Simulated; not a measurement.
# Simulated XPS, UPS and emission spectra of Cs2ThSi3O9

Aim: the valence spectrum of Cs2ThSi3O9 from He I to hard X-rays, and which orbitals make each feature. Spin–orbit coupling is left out of the bands unless a step names it.

Program: an electronic-structure code. Level of theory: DFT, PBEsol, plane-wave PAW, default files, scalar-relativistic, in the first sound run; inputs show where later runs differ. Results are calculated unless marked as measured.

### 1. Set-up

It takes space group P6_3/m (No. 176, hexagonal). The conventional cell has a = 7.474 Å, b = 7.474 Å, c = 10.674 Å, α = 90.00°, β = 90.00°, γ = 120.00°. Th has 6 O at 2.30 Å nearest. Nearest to Cs lie 12 O at 3.20 to 3.69 Å. Si has 4 O at 1.59 to 1.66 Å nearest. O has 1 Si at 1.59 Å and 1 Th at 2.30 Å and 2 Cs at 3.20 to 3.29 Å nearest. Nearest to O lie 3 Si at 1.65 to 3.28 Å and 4 Cs at 3.47 to 3.69 Å. Farther neighbours and most contacts between anions are not listed.

### 2. The base run

The base run gives the projected DOS, from which the spectra are built. The DOS is taken on a denser mesh than the density.

input.yaml reads:

```yaml
crystal:
  lattice:
    - [7.4738, 0.0, 0.0]
    - [-3.7369, 6.4725006628, 0.0]
    - [0.0, 0.0, 10.674]
  atoms:
    - { symbol: Th, position: [0.0, 0.0, 0.5] }
    - { symbol: Th, position: [0.0, 0.0, 0.0] }
    - { symbol: Cs, position: [0.6666666667, 0.3333333333, 0.43508] }
    - { symbol: Cs, position: [0.3333333333, 0.6666666667, 0.93508] }
    - { symbol: Cs, position: [0.3333333333, 0.6666666667, 0.56492] }
    - { symbol: Cs, position: [0.6666666667, 0.3333333333, 0.06492] }
    - { symbol: Si, position: [0.8514, 0.2531, 0.75] }
    - { symbol: Si, position: [0.2531, 0.4017, 0.25] }
    - { symbol: Si, position: [0.4017, 0.1486, 0.75] }
    - { symbol: Si, position: [0.1486, 0.7469, 0.25] }
    - { symbol: Si, position: [0.7469, 0.5983, 0.75] }
    - { symbol: Si, position: [0.5983, 0.8514, 0.25] }
    - { symbol: O, position: [0.2205, 0.2756, 0.3765] }
    - { symbol: O, position: [0.2756, 0.0551, 0.8765] }
    - { symbol: O, position: [0.0551, 0.7795, 0.3765] }
    - { symbol: O, position: [0.7795, 0.7244, 0.8765] }
    - { symbol: O, position: [0.7244, 0.9449, 0.3765] }
    - { symbol: O, position: [0.9449, 0.2205, 0.8765] }
    - { symbol: O, position: [0.7795, 0.7244, 0.6235] }
    - { symbol: O, position: [0.7244, 0.9449, 0.1235] }
    - { symbol: O, position: [0.9449, 0.2205, 0.6235] }
    - { symbol: O, position: [0.2205, 0.2756, 0.1235] }
    - { symbol: O, position: [0.2756, 0.0551, 0.6235] }
    - { symbol: O, position: [0.0551, 0.7795, 0.1235] }
    - { symbol: O, position: [0.5066, 0.4023, 0.75] }
    - { symbol: O, position: [0.4023, 0.8957, 0.25] }
    - { symbol: O, position: [0.8957, 0.4934, 0.75] }
    - { symbol: O, position: [0.4934, 0.5977, 0.25] }
    - { symbol: O, position: [0.5977, 0.1043, 0.75] }
    - { symbol: O, position: [0.1043, 0.5066, 0.25] }
kpoints:
  mp_grid: { grid: [3, 3, 2] }
  band_path:
    path:
      - [[0.0, 0.0, 0.0], [0.5, 0.0, 0.0], [0.333333, 0.333333, 0.0], [0.0, 0.0, 0.0], [0.0, 0.0, 0.5], [0.5, 0.0, 0.5], [0.333333, 0.333333, 0.5], [0.0, 0.0, 0.5]]
      - [[0.5, 0.0, 0.5], [0.5, 0.0, 0.0]]
      - [[0.333333, 0.333333, 0.5], [0.333333, 0.333333, 0.0]]
    npoints: 6
scf:
  occupations: { method: fermi_dirac, width: 0.02 }
  n_extra_bands: 40
hamiltonian:
  xc: pbesol
  pseudopotentials: { kind: paw }
output:
  forces: true
  stress: true
  dos:
    projected:
      site_lists:
        Th1: [0, 1]
        Cs3: [2, 3, 4, 5]
        Si7: [6, 7, 8, 9, 10, 11]
        O13: [12, 13, 14, 15, 16, 17, 18, 19, 20, 21, 22, 23]
        O25: [24, 25, 26, 27, 28, 29]
    de: 0.05
    e_range: [-36, 12]
    nscf_kmesh: { grid: [6, 6, 4] }
  fatbands: true
  write_density: true
  write_potential: true
  elf: true
  volumetric_format: npy
```

On the command line:

```console
$ dft run input.yaml --threads 4 --pin off --max-ram 8192MiB --backend cpu --events-out ev --progress --plain --runs-dir out
```

Numbers of over 12 decimals in the logs are rounded to 6 here.

The log of the run:

```text
Th: projections on atomic orbitals take those of the free atom [Xe 4f14 5d10] 5f0 6s2 6p6 6d2 7s2, of charge +0.00 (hamiltonian.pseudopotentials.projection_atoms); the dataset's partial waves leave at most 9.8e-5 of an orbital's norm unspanned inside its sphere
scf.n_extra_bands = 40 over 96 filled bands (N_el = 192.0): the run solves 136 bands
Engine: dft, aarch64-unknown-linux-gnu
Pseudopotentials: kind: paw
Pseudopotential: Th, paw, valence charge 12, recommended cutoff 420 eV (normal), Th.paw
Pseudopotential: Cs, paw, valence charge 9, recommended cutoff 420 eV (normal), Cs.paw
Pseudopotential: Si, paw, valence charge 4, recommended cutoff 420 eV (normal), Si.paw
Pseudopotential: O, paw, valence charge 6, recommended cutoff 420 eV (normal), O.paw
Functional definition: PBEsol
  exchange = pbesol_x
  correlation = pbesol_c
Crystal: 30 atoms, lattice volume = 516.346 Å³
Basis set: ecut = 420 eV, 10115 PW (Γ), exchange–correlation on 100×100×144 points (8 copies of the dense FFT grid, shifted against one another)
Bands: 136, of which v1, the nominal top of the filled ones, is band 96 counted from 1 (95 counted from 0)
Symmetry: 12 space group operations
Space group: P63/m (ITA 176), of the structure as read, at distance tolerance 8.0e-5 Å
k-points: 6 of 18
Non-local potential: Th, projectors of the file, l = 0: 3, l = 1: 2, l = 2: 2, l = 3: 3
Non-local potential: Cs, projectors of the file, l = 0: 3, l = 1: 2, l = 2: 2, l = 3: 2
Non-local potential: Si, projectors of the file, l = 0: 2, l = 1: 2, l = 2: 2
Non-local potential: O, projectors of the file, l = 0: 2, l = 1: 2, l = 2: 1
PAW form: soft (Blöchl's): semilocal exchange-correlation on the pseudo side does not see the compensation charge
PAW frozen core: Th, regenerated for the run's functional, and the local potential with it (the file was generated under x = pbe(κ = 0.804, μ = 0.219515), c = pbe(β = 0.066725))
PAW frozen core: Cs, regenerated for the run's functional, and the local potential with it (the file was generated under x = pbe(κ = 0.804, μ = 0.219515), c = pbe(β = 0.066725))
PAW frozen core: Si, regenerated for the run's functional, and the local potential with it (the file was generated under x = pbe(κ = 0.804, μ = 0.219515), c = pbe(β = 0.066725))
PAW frozen core: O, regenerated for the run's functional, and the local potential with it (the file was generated under x = pbe(κ = 0.804, μ = 0.219515), c = pbe(β = 0.066725))
PAW one-centre angular grid: Th, 590 points (default); XC on 64 Gauss nodes
PAW one-centre angular grid: Cs, 194 points (default); XC on 64 Gauss nodes
PAW one-centre angular grid: Si, 110 points (default); XC on 64 Gauss nodes
PAW one-centre angular grid: O, 110 points (default); XC on 64 Gauss nodes
Initial density: superposition of atomic densities (neutral atoms: chi_scale 0, normalization atom), corrected by the library's trained network
Initial wavefunctions: pseudopotential atomic-orbital guess
Functional: x = pbesol(κ = 0.804, μ = 0.123457), c = pbesol(β = 0.046)
SCF iter   1: F=—  HF=-62322.093610 eV  |F-HF|=—  |Δ(HF+E_count)|=         —  Δρ=1.17e-2  dr2=5.86e-1  ethr=1.77e-3  ⟨swp⟩=6.7  Hψ=4011  notcnv=0  defer=68
preconditioner: auto → Resta (q_TF=auto, 2.314 Å⁻¹)  ε∞=3.5  [insulator: Δε(μ)=4.572 eV  Ē_g=14.165 eV  σ=0.020 eV  W_gap=1.00  n_scr=108 (ndim 8)  ℏωp=22.4 eV  f_vac=0.065  D(μ)=0.00/eV (n_scr^D=0)  ε∞_Penn≈3.5]
SCF iter   2: F=—  HF=-62321.943323 eV  |F-HF|=—  |Δ(HF+E_count)|=   1.50e-1  Δρ=2.69e-3  dr2=2.52e-2  ethr=3.05e-4  ⟨swp⟩=2.0  Hψ=1429  notcnv=0  defer=212
SCF iter   3: F=—  HF=-62321.939246 eV  |F-HF|=—  |Δ(HF+E_count)|=   4.08e-3  Δρ=8.44e-4  dr2=3.98e-3  ethr=1.31e-5  ⟨swp⟩=2.5  Hψ=1180  notcnv=0  defer=212
SCF iter   4: F=—  HF=-62321.939814 eV  |F-HF|=—  |Δ(HF+E_count)|=   5.68e-4  Δρ=4.32e-4  dr2=9.39e-4  ethr=2.07e-6  ⟨swp⟩=2.2  Hψ=1137  notcnv=0  defer=212
SCF iter   5: F=—  HF=-62321.939787 eV  |F-HF|=—  |Δ(HF+E_count)|=   2.70e-5  Δρ=8.42e-5  dr2=4.81e-5  ethr=4.89e-7  ⟨swp⟩=2.0  Hψ=1120  notcnv=0  defer=212
SCF iter   6: F=—  HF=-62321.939841 eV  |F-HF|=—  |Δ(HF+E_count)|=   5.46e-5  Δρ=2.04e-5  dr2=2.46e-6  ethr=2.51e-8  ⟨swp⟩=2.0  Hψ=1184  notcnv=0  defer=212
SCF iter   7: F=—  HF=-62321.939843 eV  |F-HF|=—  |Δ(HF+E_count)|=   1.89e-6  Δρ=4.32e-6  dr2=1.09e-7  ethr=1.28e-9  ⟨swp⟩=2.0  Hψ=1158  notcnv=0  defer=212
SCF iter   8: F=-62321.939844 eV  HF=-62321.939844 eV  |F-HF|=9.22e-9  |Δ(HF+E_count)|=   1.82e-7  Δρ=8.53e-7  dr2=3.96e-9  ethr=5.21e-11  ⟨swp⟩=17.5  Hψ=7014  notcnv=0
SCF 1 converged in 8 iterations: F = -62321.939844 eV  dr2 = 3.96e-9
  greatest PAW one-centre occupation: 0.981 electrons in one spin orbital (limit 2), on the Th atom at site 1 (counted from 0), in its partial waves of l = 0
NSCF: frozen V_eff on 57 k-points
NSCF: frozen V_eff on 24 k-points
SCF converged after 8 iterations
Free energy (F): -62321.939844 eV
Harris-Foulkes:  -62321.939844 eV  (|F-HF|=9.22e-9)
Internal energy: -62321.939844 eV  (E = F + TS)
E sigma→0 (E₀):  -62321.939844 eV
Fermi energy:    7.097211 eV
--- Per-component energies (eV) ---
  E_band       = -603.930068
  E_kinetic    = 4492.247087
  E_local      = -10858.279985  (includes V_loc(G=0)·N_el)
  E_nonlocal   = 1461.696426
  E_hartree    = 4001.536085
  E_xc         = -3123.379173
  E_vxc        = -2850.738343  (∫ρ·V_xc dr)
  E_paw        = -49428.128565  (= ΣΔE_a)
  E_vpaw       = -851.972944  (= ΣTr[D̂ρ^β])
  E_aug_tail   = 0.045526  (compensation charges beyond the density's cutoff)
  E_ewald      = -8869.353089
  E_core_change = 1.675844  (= ΣΔE_core)
  E_smearing   = -0.000000  (= −TS)
  E_closure    = -0.000000  (closes the sum)
  Σ components = -62321.939844   (vs F -62321.939844, Δ=0.00e0)
--- Forces (eV/Å), atoms counted from 1 ---
  atom   1  Th    -0.00000000    -0.00000000     0.00000000
  atom   2  Th    -0.00000000    -0.00000000    -0.00000000
  atom   3  Cs    -0.00000000     0.00000000     0.06609931
  atom   4  Cs     0.00000000     0.00000000     0.06609931
  atom   5  Cs     0.00000000     0.00000000    -0.06609931
  atom   6  Cs    -0.00000000     0.00000000    -0.06609931
  atom   7  Si    -0.44948917     0.09871496     0.00000000
  atom   8  Si    -0.13925493     0.43862652     0.00000000
  atom   9  Si     0.31023425     0.33991156     0.00000000
  atom  10  Si     0.44948917    -0.09871496     0.00000000
  atom  11  Si     0.13925493    -0.43862652     0.00000000
  atom  12  Si    -0.31023425    -0.33991156     0.00000000
  atom  13  O      0.10143192    -0.45490566     0.70366841
  atom  14  O     -0.34324390    -0.31529545     0.70366841
  atom  15  O     -0.44467582     0.13961021     0.70366841
  atom  16  O     -0.10143192     0.45490566     0.70366841
  atom  17  O      0.34324390     0.31529545     0.70366841
  atom  18  O      0.44467582    -0.13961021     0.70366841
  atom  19  O     -0.10143192     0.45490566    -0.70366841
  atom  20  O      0.34324390     0.31529545    -0.70366841
  atom  21  O      0.44467582    -0.13961021    -0.70366841
  atom  22  O      0.10143192    -0.45490566    -0.70366841
  atom  23  O     -0.34324390    -0.31529545    -0.70366841
  atom  24  O     -0.44467582     0.13961021    -0.70366841
  atom  25  O     -0.28296333     0.07062676     0.00000000
  atom  26  O     -0.08031709     0.28036681     0.00000000
  atom  27  O      0.20264624     0.20974005     0.00000000
  atom  28  O      0.28296333    -0.07062676     0.00000000
  atom  29  O      0.08031709    -0.28036681     0.00000000
  atom  30  O     -0.20264624    -0.20974005     0.00000000
  max |Σ_I F_I| component: 1.94e-16 eV/Å
--- Stress (GPa, compression-positive) ---
        1.005936      -0.000000       0.000000
        0.000000       1.005936       0.000000
        0.000000       0.000000       2.601796
  P = ⅓ Tr σ = 1.5379 GPa (15.379 kbar)
--- Band table (eV; the first three rows and the last of 6) ---
  k-point 0: bands = [... 92 lower, 4.3374, 4.5834, 4.5834, 4.6875, 9.4442, 10.4032, 10.5175, 10.6786, ... 36 higher]
  k-point 1: bands = [... 92 lower, 4.3117, 4.3117, 4.5159, 4.5159, 10.1879, 10.1879, 10.4632, 10.4632, ... 36 higher]
  k-point 2: bands = [... 92 lower, 4.3914, 4.5995, 4.6099, 4.7072, 10.1440, 10.3489, 10.5003, 10.6089, ... 36 higher]
  k-point 5: bands = [... 92 lower, 4.4666, 4.4666, 4.5334, 4.5334, 10.4262, 10.4262, 10.7761, 10.7761, ... 36 higher]
```

Elapsed: 2.1 min, on 4 threads of Arm Neoverse V2, shared host; peak memory 3.1 GiB.

The column dr2 measures how far the density is from self-consistency, as an energy; F and HF (Harris–Foulkes) agree once it is small.

Numbers from this step:

```
free energy                                    : -62321.9398 eV
Fermi energy                                   : 7.097 eV
symmetry operations                            : 12
pressure                                       : 1.538 GPa
gap on the k-mesh                              : 4.736 eV
zero of energy                                 : valence-band maximum
share of occupied states in no projected shell : 0.0085 of the occupied states in the window
gap on the path                                : 4.733 eV
least direct gap on the path                   : 4.757 eV
valence top on path                            : 0.0029 eV
```

Electronic bands along the path, in eV, zero at the valence-band maximum; v1 is the highest filled band, c1 the lowest empty one:

```csv
point,v4,v3,v2,v1,c1,c2,c3,c4
Γ,-0.37,-0.12,-0.12,-0.02,4.74,5.70,5.81,5.97
halfway,-0.37,-0.12,-0.10,0.00,5.17,5.66,5.80,5.91
M,-0.26,-0.11,-0.08,-0.01,5.63,5.75,5.79,5.92
halfway,-0.30,-0.10,-0.08,0.00,5.63,5.78,5.79,5.91
K,-0.37,-0.08,-0.08,0.00,5.63,5.79,5.86,5.86
halfway,-0.32,-0.11,-0.10,0.00,5.29,5.65,5.79,5.90
Γ,-0.37,-0.12,-0.12,-0.02,4.74,5.70,5.81,5.97
halfway,-0.32,-0.20,-0.20,-0.07,4.94,5.71,5.79,6.01
A,-0.40,-0.40,-0.19,-0.19,5.48,5.48,5.75,5.75
halfway,-0.26,-0.26,-0.20,-0.20,5.73,5.73,5.82,5.82
L,-0.22,-0.22,-0.17,-0.17,5.71,5.71,6.06,6.06
halfway,-0.23,-0.23,-0.17,-0.17,5.72,5.72,6.06,6.06
H,-0.24,-0.24,-0.17,-0.17,5.72,5.72,6.07,6.07
halfway,-0.25,-0.25,-0.20,-0.20,5.73,5.73,5.90,5.90
A,-0.40,-0.40,-0.19,-0.19,5.48,5.48,5.75,5.75
jump to L,-0.22,-0.22,-0.17,-0.17,5.71,5.71,6.06,6.06
halfway,-0.25,-0.13,-0.12,-0.07,5.66,5.77,5.88,6.01
M,-0.26,-0.11,-0.08,-0.01,5.63,5.75,5.79,5.92
jump to H,-0.24,-0.24,-0.17,-0.17,5.72,5.72,6.07,6.07
halfway,-0.31,-0.13,-0.13,-0.05,5.66,5.77,5.96,5.96
K,-0.37,-0.08,-0.08,0.00,5.63,5.79,5.86,5.86
```

Of the projections kept (Th s, Th d, Th f, Cs s, Cs p, Si s, Si p, O s, O p, not projected), the largest for each band there; the rest of the weight can lie on other orbitals:

```csv
point,v4,v3,v2,v1,c1,c2,c3,c4
Γ,O p 0.95,O p 0.95,O p 0.95,O p 0.95,Cs s 0.62,Th f 0.93,Th f 0.98,Th f 0.68
M,O p 0.92,O p 0.98,O p 0.98,O p 0.95,Th f 0.82,not projected 0.33,Th f 0.95,not projected 0.37
K,O p 0.93,O p 0.97,O p 0.97,O p 0.97,Th f 0.82,Th f 0.95,not projected 0.39,not projected 0.39
Γ,O p 0.95,O p 0.95,O p 0.95,O p 0.95,Cs s 0.62,Th f 0.93,Th f 0.98,Th f 0.68
A,O p 0.91,O p 0.91,O p 0.94,O p 0.94,Cs s 0.59,Cs s 0.59,Th f 0.96,Th f 0.96
L,O p 0.95,O p 0.95,O p 0.95,O p 0.95,Th f 0.91,Th f 0.91,Th f 0.81,Th f 0.81
```

The DOS has structure finer than the step of the table below, so its rows give means over 1 eV, whole bins alone (the curve runs from -20.9 to 8.58 eV). Peaks (eV: height): total -17.3: 68.4, -6.3: 49.9, -6.0: 70.6, 6.2: 62.5; O 2p -2.2: 40.0, -1.7: 42.6, -1.5: 39.3, -0.8: 34.1; Cs 5p -6.6: 26.0, -6.3: 43.7, -6.0: 66.5; Si 3p -18.0: 4.11, -17.3: 8.99, -16.4: 4.37, -5.5: 7.81; Th 6d -2.2: 1.99, 6.9: 13.4, 7.3: 7.36, 7.8: 3.19.

DOS against E, zero at the valence-band maximum; means over each step; 7 of 14 lines; values in states/eV/cell:

```csv
E (eV),total,O 2p,Cs 5p,Si 3p,Th 6d,O 2s,Si 3s
-20,0.191,9.3e-4,0,0.00439,4.0e-4,0.0209,0.00882
-19,11.8,0.120,0.00285,0.354,0.0617,2.54,0.914
-18,8.00,0.159,0.00234,0.734,0.0632,5.57,1.04
-17,19.9,0.202,0.00728,2.40,0.437,14.1,0.233
-16,4.10,0.0463,0.00139,0.531,0.211,3.12,0.0157
-15,0,0,0,0,0,0,0
-14,3.15,0.382,3.5e-4,0.0598,8.4e-4,0.389,0.0943
-13,8.85,0.933,0.00155,0.272,0.00142,1.39,0.106
-12,0,0,0,0,0,0,0
-11,0,0,0,0,0,0,0
-10,0,0,0,0,0,0,0
-9,0,0,0,0,0,0,0
-8,0,0,0,0,0,0,0
-7,11.7,5.34,3.50,0.651,0.0964,0.582,1.33
-6,22.7,2.80,18.7,0.749,0.115,0.0975,0.0315
-5,3.14,2.16,0.171,0.368,0.140,0.106,0.129
-4,15.5,11.2,0.00977,1.59,0.755,0.702,0.236
-3,11.1,8.31,0,1.04,0.139,0.574,0.113
-2,30.1,26.0,0,0.699,1.11,0.269,0.0319
-1,26.5,23.8,0,0.491,0.463,0.198,0.0171
0,11.2,10.6,0,0.0331,0.111,0.0171,0.00110
1,0,0,0,0,0,0,0
2,0,0,0,0,0,0,0
3,0,0,0,0,0,0,0
4,0,0,0,0,0,0,0
5,0.623,0.0202,0,0.00968,0.00264,0.105,0.0178
6,27.2,0.850,0,0.979,1.35,0.585,0.240
7,28.3,2.12,0,1.46,6.90,0.781,0.552
8,15.8,0.814,0,1.77,1.59,0.691,0.511
```

Simulated valence spectra by photon energy, shown to 13 eV, since a deeper line would dwarf them at some energies; the 100 % can be that line's tail at the edge; this run's widths, added to any smearing of the DOS itself: Gaussian 0.15 eV, Lorentzian 0.1 eV. The intensity by binding energy, zero at the valence-band maximum; values in % of the maximum within 13 eV:

```csv
binding energy (eV),21.2 eV,40.8 eV,400 eV,1486.7 eV,5950 eV
-1.0,0.352,0.867,0.498,0.0913,0.0459
-0.5,0.774,1.95,1.06,0.166,0.0680
0.0,12.6,32.5,16.5,1.74,0.423
0.5,19.6,50.4,26.2,3.62,1.01
1.0,25.4,65.7,35.7,5.76,1.67
1.5,37.6,96.2,53.4,8.42,2.88
2.0,25.9,65.1,35.7,5.55,2.43
2.5,8.51,21.0,11.7,1.91,1.03
3.0,16.9,44.5,32.9,6.52,2.27
3.5,10.2,26.6,20.6,4.42,1.74
4.0,16.9,41.3,28.1,5.02,2.85
4.5,10.5,24.8,21.0,5.15,3.13
5.0,1.61,2.37,2.34,1.06,0.920
5.5,15.9,28.4,21.7,6.86,5.79
6.0,85.0,26.0,85.0,85.0,85.0
6.5,32.2,11.5,33.5,31.9,31.7
7.0,12.4,25.1,28.4,9.21,6.22
7.5,2.30,4.32,4.92,1.75,1.28
8.0,0.531,0.654,0.882,0.467,0.417
8.5,0.295,0.350,0.492,0.276,0.259
9.0,0.196,0.245,0.353,0.198,0.193
9.5,0.142,0.196,0.290,0.161,0.164
10.0,0.109,0.172,0.262,0.144,0.156
10.5,0.0868,0.164,0.258,0.142,0.165
11.0,0.0710,0.172,0.277,0.156,0.195
11.5,-,0.206,0.328,0.194,0.265
12.0,-,0.299,0.451,0.290,0.434
12.5,-,0.620,0.837,0.604,0.989
```

Maxima picked by a test of local sharpness, so broad peaks and shoulders can be missing; peaks within 0.45 eV of a curve's cut are left out. Valence peaks, by row, the first 40 of 65 rows:

```csv
photon energy (eV),binding energy (eV),height (% of the maximum within 13 eV),main shell,its share (%)
21.2,7.146,17.88,O 2p,80.26
21.2,6.596,36.89,Cs 5p,95.32
21.2,6.246,90.54,Cs 5p,96.08
21.2,6.046,100,Cs 5p,97.37
21.2,5.496,17.53,O 2p,65.96
21.2,4.146,20.23,O 2p,92.11
21.2,3.446,12,O 2p,93.28
21.2,2.996,17.69,O 2p,95.33
21.2,2.196,31.2,O 2p,93.38
21.2,1.646,39.18,O 2p,95.79
21.2,0.8459,31.16,O 2p,97.32
21.2,0.1959,25.81,O 2p,97.88
40.8,18.05,23.27,O 2s,73.88
40.8,17.3,44.89,O 2s,57.48
40.8,13.4,53.51,Th 6p,77.8
40.8,7.146,41.03,O 2p,89.88
40.8,6.246,30.34,Cs 5p,70.52
40.8,6.096,30.59,Cs 5p,76.87
40.8,5.496,31.83,O 2p,93.35
40.8,4.146,50.76,O 2p,94.3
40.8,3.446,31.27,O 2p,91.93
40.8,2.996,46.52,O 2p,93.13
40.8,2.196,77.63,O 2p,96.41
40.8,1.646,100,O 2p,96.43
40.8,0.8459,80.79,O 2p,96.41
40.8,0.1959,66.64,O 2p,97.38
400,19.3,103.8,Cs 5s,81.56
400,19.05,92.68,O 2s,71.41
400,18.05,171.5,O 2s,90.77
400,17.3,250.3,O 2s,93.34
400,16.65,138,O 2s,95.89
400,16.5,147.4,O 2s,96.41
400,13.35,60.78,O 2s,55.82
400,7.146,44.26,O 2p,41.03
400,6.246,91.75,Cs 5p,91.99
400,6.046,100,Cs 5p,94.48
400,4.196,39.01,O 2p,60.04
400,2.196,41.99,O 2p,87.78
400,1.546,54.81,O 2p,85.5
400,0.8459,43.15,O 2p,88.9
```

(Part 1 of 4 ends here.)

[Logs are printed without paths, hosts, clocks, repeated set-up lines and the standing remarks that a program may print on its own settings, such as how far it seeks lower states.]

[Hosts, paths, dates, database ids (printed as entryN), source tags and the programs' standing remarks are cut or masked in the printed files.]

[Maps of the electrostatic potential energy from the program leave out the sawtooth potential of an applied field or a dipole correction, so their vacuum need not be flat; work functions include it.]

[Peak lists hold at most the 14 tallest peaks of each spectrum; further lines can be left out.]
